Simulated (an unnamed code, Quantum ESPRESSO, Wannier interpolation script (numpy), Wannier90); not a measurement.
# MnHg: intrinsic Hall effects, part 2 of 2

Aim: the intrinsic anomalous Hall and Nernst conductivities of MnHg, and how far they are converged.

Quantum ESPRESSO and Wannier90; PBE, plane waves, spinors with spin–orbit coupling; Wannier interpolation.

So far. Step 2 (The state with spin–orbit coupling): The run ends ferromagnetic, in the typed pattern.

## (7) Hall conductivity by postw90

Level of this step: PBE plane-wave DFT on spinors with spin-orbit coupling, PseudoDojo norm-conserving fully relativistic potentials; Wannier interpolation, rigid bands, intrinsic parts; majority spin along the axis (Wannier90).

postw90 sums the same curvature point by point at zero temperature, here on a coarse mesh as a check of size and sign.

File w.win:

```
(the same file with)
berry = true
berry_task = ahc
berry_kmesh = 12 12 12
berry_curv_adpt_kmesh = 3
berry_curv_adpt_kmesh_thresh = 200
fermi_energy_min = 15.3715
fermi_energy_max = 17.3715
fermi_energy_step = 0.1
```

Command:

```bash
> OMP_NUM_THREADS=1 mpirun -n 2 postw90.x w > ahc.out
```

The log of the run:

```text
[excerpt: banners, tables of k-points and intermediate centres left out]
                                    SYSTEM
                                    ------
                              Lattice Vectors (Ang)
                    a_1     3.315000   0.000000   0.000000
                    a_2     0.000000   3.315000   0.000000
                    a_3     0.000000   0.000000   3.315000
                   Unit Cell Volume:      36.42928  (Ang^3)
                        Reciprocal-Space Vectors (Ang^-1)
                    b_1     1.895380   0.000000   0.000000
                    b_2     0.000000   1.895380   0.000000
                    b_3     0.000000   0.000000   1.895380
 *----------------------------------------------------------------------------*
 |   Site       Fractional Coordinate          Cartesian Coordinate (Ang)     |
 +----------------------------------------------------------------------------+
 | mn   1   0.50000   0.50000   0.50000   |    1.65750   1.65750   1.65750    |
 | hg   1   0.00000   0.00000   0.00000   |    0.00000   0.00000   0.00000    |
 *----------------------------------------------------------------------------*
 *-------------------------------- POSTW90 -----------------------------------*
 |  Number of Wannier Functions               :                36             |
 |  Number of electrons per state             :                 1             |
 |  Scissor shift applied to conduction bands :             0.000             |
 |  Number of valence bands                   :       not defined             |
 |  Fermi energy     :      21 steps from   15.371 to   17.372 eV             |
 |  Output verbosity (1=low, 5=high)          :                 1             |
 |  Timing Level (1=low, 5=high)              :                 1             |
[... cut ...]
 ==========    -0.0000    -0.0000  -101.3488
 Fermi energy (ev):   16.3715
  Points triggering refinement:    0( 0.00%)
 AHC (S/cm)       x          y          z
 ==========     0.0000    -0.0000   -58.3476
 Fermi energy (ev):   16.4715
  Points triggering refinement:    8( 0.46%)
 AHC (S/cm)       x          y          z
 ==========     0.0000     0.0000   104.5831
 Fermi energy (ev):   16.5715
  Points triggering refinement:    0( 0.00%)
 AHC (S/cm)       x          y          z
 ==========     0.0000    -0.0000    39.0285
 Fermi energy (ev):   16.6715
  Points triggering refinement:    0( 0.00%)
 AHC (S/cm)       x          y          z
 ==========     0.0000    -0.0000    17.7683
 Fermi energy (ev):   16.7715
  Points triggering refinement:    0( 0.00%)
 AHC (S/cm)       x          y          z
 ==========     0.0000    -0.0000  -528.9695
 Fermi energy (ev):   16.8715
  Points triggering refinement:    0( 0.00%)
 AHC (S/cm)       x          y          z
 ==========     0.0000    -0.0000  -526.7784
 Fermi energy (ev):   16.9715
  Points triggering refinement:    0( 0.00%)
 AHC (S/cm)       x          y          z
 ==========     0.0000    -0.0000  -535.0229
 Fermi energy (ev):   17.0715
  Points triggering refinement:    0( 0.00%)
 AHC (S/cm)       x          y          z
 ==========     0.0000     0.0000   -63.8949
 Fermi energy (ev):   17.1715
  Points triggering refinement:   16( 0.93%)
 AHC (S/cm)       x          y          z
 ==========     0.0000     0.0000   625.3767
 Fermi energy (ev):   17.2715
  Points triggering refinement:    0( 0.00%)
 AHC (S/cm)       x          y          z
 ==========     0.0000     0.0000   693.1564
 Fermi energy (ev):   17.3715
  Points triggering refinement:    0( 0.00%)
 AHC (S/cm)       x          y          z
 ==========     0.0000     0.0000   535.0974
 *===========================================================================*
 *===========================================================================*
 All done: postw90 exiting
```

Hardware: 2 MPI ranks of Arm Neoverse V2, shared host.

T = 0 K, mesh [12, 12, 12]. The anomalous Hall conductivity, xy by shift of the Fermi energy, zero at the Fermi energy typed for the model:

```tsv
shift of the Fermi energy (eV)	anomalous Hall conductivity, xy (S/cm)
-1.000	-106
-0.900	-902
-0.800	-335
-0.700	-381
-0.600	-457
-0.500	-204
-0.400	-201
-0.300	-272
-0.200	-413
-0.100	-101
0.000	-58.3
0.100	105
0.200	39
0.300	17.8
0.400	-529
0.500	-527
0.600	-535
0.700	-63.9
0.800	625
0.900	693
1.000	535
```

The scan is centred on the Fermi energy typed for the model. At zero temperature and on this coarse mesh it is a rough check.

## (8) Berry-phase sums

Now the model is summed over the zone. Several meshes show the convergence; the finer ones use the symmetry of the state to skip equivalent points.

A script takes Wannier90's subspace and gauge as they are, with no iterations of its own, and reads the exact spin matrices. Pairs of states closer than 0.02 eV are damped in the spin and orbital sums (the key broadening serves the optics alone). Meshes are rounded to multiples of the Wannier mesh, and the results are averaged over the point group, which imposes its zeros and equalities. The key l_leaves_out drops the listed p shells from the orbital operator. Vectors are given as (σ_yz, σ_zx, σ_xy). The axis is that of the majority spin, which the programs print as a positive magnetization (up less down electrons); the magnetic moment of electrons points against their spin, so papers that count along it give the other sign.

File berry.in:

```
seed = w
model = wannier90
reduce_mesh = true
fermi_energy = 16.37149
temperature = 300
threads = 2
electrons = 19
moments = 0.000 -0.000 3.979  0.000 -0.000 -0.014
meshes = 20 20 20  44 44 44  64 64 64
outer_window = 6.43 51.23
frozen_window = 6.43 19.37
l_leaves_out = 2 5  # p shells of the metals
broadening = 0.05
plane = -0.5 -0.0 -0.5  1 0 0  0 0 1
plane_points = 61
node_window = 0.2
node_mesh = 14
```

Command:

```bash
> python berry.py berry.in
```

The log of the run:

```text
Wannier interpolation of Berry-phase quantities

 bands 74, functions 36, k-points 64 (4 4 4), neighbours 6
 states in the outer window: 64 to 73; frozen: 22 to 26
 subspace: Omega_I = 25.8804 A^2 [...]; least singular value of the projections 2.39e-01; [...]; share on the trial orbitals 0.9890
 total spread 44.9195 A^2
   n      centre (A)                     spread (A^2)
   1    1.6575    1.6575    1.6575     2.0389
   2    1.6575    1.6575    1.6575     1.9963
   3    1.6575    1.6575    1.6575     1.9665
   4    1.6575    1.6575    1.6575     2.0651
   5    1.6575    1.6575    1.6575     1.9659
   6    1.6575    1.6575    1.6575     2.0652
[...]
sums are averaged over 16 operations of the point group (8 with time reversal)
 Fermi level of the model for 19 electrons at 300 K: 16.3080 eV (-63 meV from the typed one)
 model ready after 6 s

 anomalous Hall conductivity at the Fermi level (S/cm)
   mesh            T = 0: yz          zx          xy    |  T: yz          zx          xy       seconds   points summed
   20   20   20          0.0         0.0       -60.4  |         0.0         0.0       -29.3       9.5      8000
   44   44   44          0.0         0.0       -20.5  |         0.0         0.0        17.0       9.9      8064
   64   64   64          0.0         0.0        43.9  |         0.0         0.0         8.1      30.3     25920
 mesh 20 20 20: spin Hall z:xy x:yz y:zx      92.6      -4.8     -40.4; orbital     863.9     805.3     841.3; Nernst   0.000   0.000  -0.615
 mesh 44 44 44: spin Hall z:xy x:yz y:zx     111.5     -18.6     -52.0; orbital     857.4     808.5     834.2; Nernst   0.000   0.000  -0.085
 mesh 64 64 64: spin Hall z:xy x:yz y:zx     110.1      -7.4     -54.9; orbital     857.3     808.1     836.5; Nernst   0.000   0.000  -0.242
 largest part removed by the averaging on the shifted mesh 20 20 20 (noise of model and mesh): ahc 11, shc 13, ohc 12

 at the Fermi level, T = 300 K: states below 19.000, density of states 1.194 /eV a cell
 anomalous Nernst conductivity yz zx xy (A/(m K)):     0.000     0.000    -0.242
 plasma energies xx yy zz (eV):    5.900    5.900    5.734
 spin moment of the model (muB):    0.000    0.000    4.023
 orbital moment about the atoms (muB):   0.0000   0.0000   0.0119
 spin Hall conductivity ((hbar/e) S/cm); rows current, columns field
   x         0.0        0.0        0.0
             0.0        0.0       -7.4
             0.0       54.9        0.0
   y         0.0        0.0        7.4
             0.0        0.0        0.0
           -54.9        0.0        0.0
   z         0.0      110.1        0.0
          -110.1        0.0        0.0
             0.0        0.0        0.0
 orbital (atom-centred) Hall conductivity ((hbar/e) S/cm); rows current, columns field
   x         0.0        0.0        0.0
             0.0        0.0      808.1
             0.0     -836.5        0.0
   y         0.0        0.0     -808.1
             0.0        0.0        0.0
           836.5        0.0        0.0
   z         0.0      857.3        0.0
          -857.3        0.0        0.0
             0.0        0.0        0.0
[...]
curvature map on 61 x 61 points: largest |Omega| x y z (A^2)       38.5        0.0       21.7

 touching points of neighbouring bands within 0.2 eV: 13 found (3 s; the search isn't exhaustive)
    k (fractional)              lower band  E-EF (eV)  Chern number
   0.0680  -0.2686   0.0000       19       0.197 line or unresolved
  -0.2686   0.0680   0.0000       19       0.197 line or unresolved
  -0.0398  -0.2658   0.0000       19       0.192 line or unresolved
  -0.2658  -0.0398   0.0000       19       0.192 line or unresolved
   0.2905   0.1609   0.0000       19       0.176 line or unresolved
   0.1609   0.2905   0.0000       19       0.176 line or unresolved
   0.0000   0.0000  -0.2621       19       0.189       -1
  -0.1499  -0.2867   0.0000       19       0.188 line or unresolved
  -0.2867  -0.1499   0.0000       19       0.188 line or unresolved
   0.1362  -0.2824   0.0000       19       0.198 line or unresolved
  -0.2824   0.1362   0.0000       19       0.198 line or unresolved
   0.0678   0.2686   0.0000       19       0.197 line or unresolved
   0.2686   0.0678   0.0000       19       0.197 line or unresolved

 done after 63 s
```

Wall time 63 s (2 threads); peak memory 0.36 GiB; 2 min of CPU time.

The model could not be held against a path, so its sums are not taken as properties.

This step gave:

| Item | Value |
| --- | --- |
| least singular value of the projections | 0.2385 |

## (9) Spin Hall conductivity by postw90

postw90 gives one component by its own formula, as a check of size and sign.

File w.win:

```
(the same file with)
berry = true
berry_task = shc
shc_method = qiao
berry_kmesh = 12 12 12
shc_alpha = 1
shc_beta = 2
shc_gamma = 3
kubo_adpt_smr = false
kubo_smr_fixed_en_width = 0.02
fermi_energy_min = 15.3715
fermi_energy_max = 17.3715
fermi_energy_step = 0.1
```

Command:

```bash
> OMP_NUM_THREADS=1 mpirun -n 2 postw90.x w > shc.out
```

The log of the run:

```text
[excerpt: banners, tables of k-points and intermediate centres left out]
                                    SYSTEM
                                    ------
                              Lattice Vectors (Ang)
                    a_1     3.315000   0.000000   0.000000
                    a_2     0.000000   3.315000   0.000000
                    a_3     0.000000   0.000000   3.315000
                   Unit Cell Volume:      36.42928  (Ang^3)
                        Reciprocal-Space Vectors (Ang^-1)
                    b_1     1.895380   0.000000   0.000000
                    b_2     0.000000   1.895380   0.000000
                    b_3     0.000000   0.000000   1.895380
 *----------------------------------------------------------------------------*
 |   Site       Fractional Coordinate          Cartesian Coordinate (Ang)     |
 +----------------------------------------------------------------------------+
 | mn   1   0.50000   0.50000   0.50000   |    1.65750   1.65750   1.65750    |
 | hg   1   0.00000   0.00000   0.00000   |    0.00000   0.00000   0.00000    |
 *----------------------------------------------------------------------------*
 *-------------------------------- POSTW90 -----------------------------------*
 |  Number of Wannier Functions               :                36             |
 |  Number of electrons per state             :                 1             |
 |  Scissor shift applied to conduction bands :             0.000             |
 |  Number of valence bands                   :       not defined             |
 |  Fermi energy     :      21 steps from   15.371 to   17.372 eV             |
 |  Output verbosity (1=low, 5=high)          :                 1             |
 |  Timing Level (1=low, 5=high)              :                 1             |
[... cut ...]
 +----------------------------------------------------------------------------+
 | Completeness relation is fully satisfied [Eq. (B1), PRB 56, 12847 (1997)]  |
 +----------------------------------------------------------------------------+
 |                  b_k Vectors (Ang^-1) and Weights (Ang^2)                  |
 |                  ----------------------------------------                  |
 |            No.         b_k(x)      b_k(y)      b_k(z)        w_b           |
 |            ---        --------------------------------     --------        |
 +----------------------------------------------------------------------------+
 |                           b_k Directions (Ang^-1)                          |
 |                           -----------------------                          |
 |            No.           x           y           z                         |
 |            ---        --------------------------------                     |
 +----------------------------------------------------------------------------+
 Reading restart information from file w.chk :
 written on   at 19:46:50 ... done
 Reading overlaps from w.mmn in get_AA_R
 Reading spin matrices from w.spn in get_SS_R : Created
 Reading spin matrices from w.spn in get_SHC_R : Created
 Reading overlaps from w.mmn in get_SHC_R
 Properties calculated in module  b e r r y
   * Spin Hall Conductivity
     Qiao's SHC (Phys.Rev.B 98.214402)
     Fermi energy scan
 Calculation started
   k-points       wall      diff
 Interpolation grid: 12 12 12
 Using fixed smearing
       fixed smearing width    0.020 eV
 Output data files related to Spin Hall conductivity:
   * w-shc-fermiscan.dat
 All done: postw90 exiting
```

T = 0 K, mesh [12, 12, 12]. The spin Hall conductivity, z:xy by shift of the Fermi energy, zero at the Fermi energy typed for the model:

```tsv
shift of the Fermi energy (eV)	spin Hall conductivity, z:xy ((hbar/e) S/cm)
-1.000	36.8
-0.900	-16.9
-0.800	1519
-0.700	135
-0.600	138
-0.500	77.2
-0.400	105
-0.300	47
-0.200	-40.1
-0.100	-35.4
0.000	-46.5
0.100	165
0.200	-50.6
0.300	-99.8
0.400	-39.5
0.500	-59
0.600	-164
0.700	-179
0.800	-386
0.900	-117
1.000	-170
```

The scan is centred on the Fermi energy typed for the model. At zero temperature and on this coarse mesh it is a rough check.

## (10) Results

- Hall conductivities: none obtained

No Hall value is taken from this chain: the model could not be checked on a path, as told above.

[Logs and program files are shortened in this print: banners, set-up blocks, solver, clock and traceback lines can be left out without a mark of their own.]

[Logs are printed without paths, hosts, clocks, repeated set-up lines and the standing remarks that a program may print on its own settings, such as how far it seeks lower states.]

[Hosts, paths, dates, database ids (printed as entryN), source tags and the programs' standing remarks are cut or masked in the printed files.]

[Where a cell is said to come from a database of computed structures, the database is the Materials Project.]

[Lattice constants of own cells that a recipe calls measured were typed without a cited source.]

[This study's Quantum ESPRESSO runs used version 7.5.]
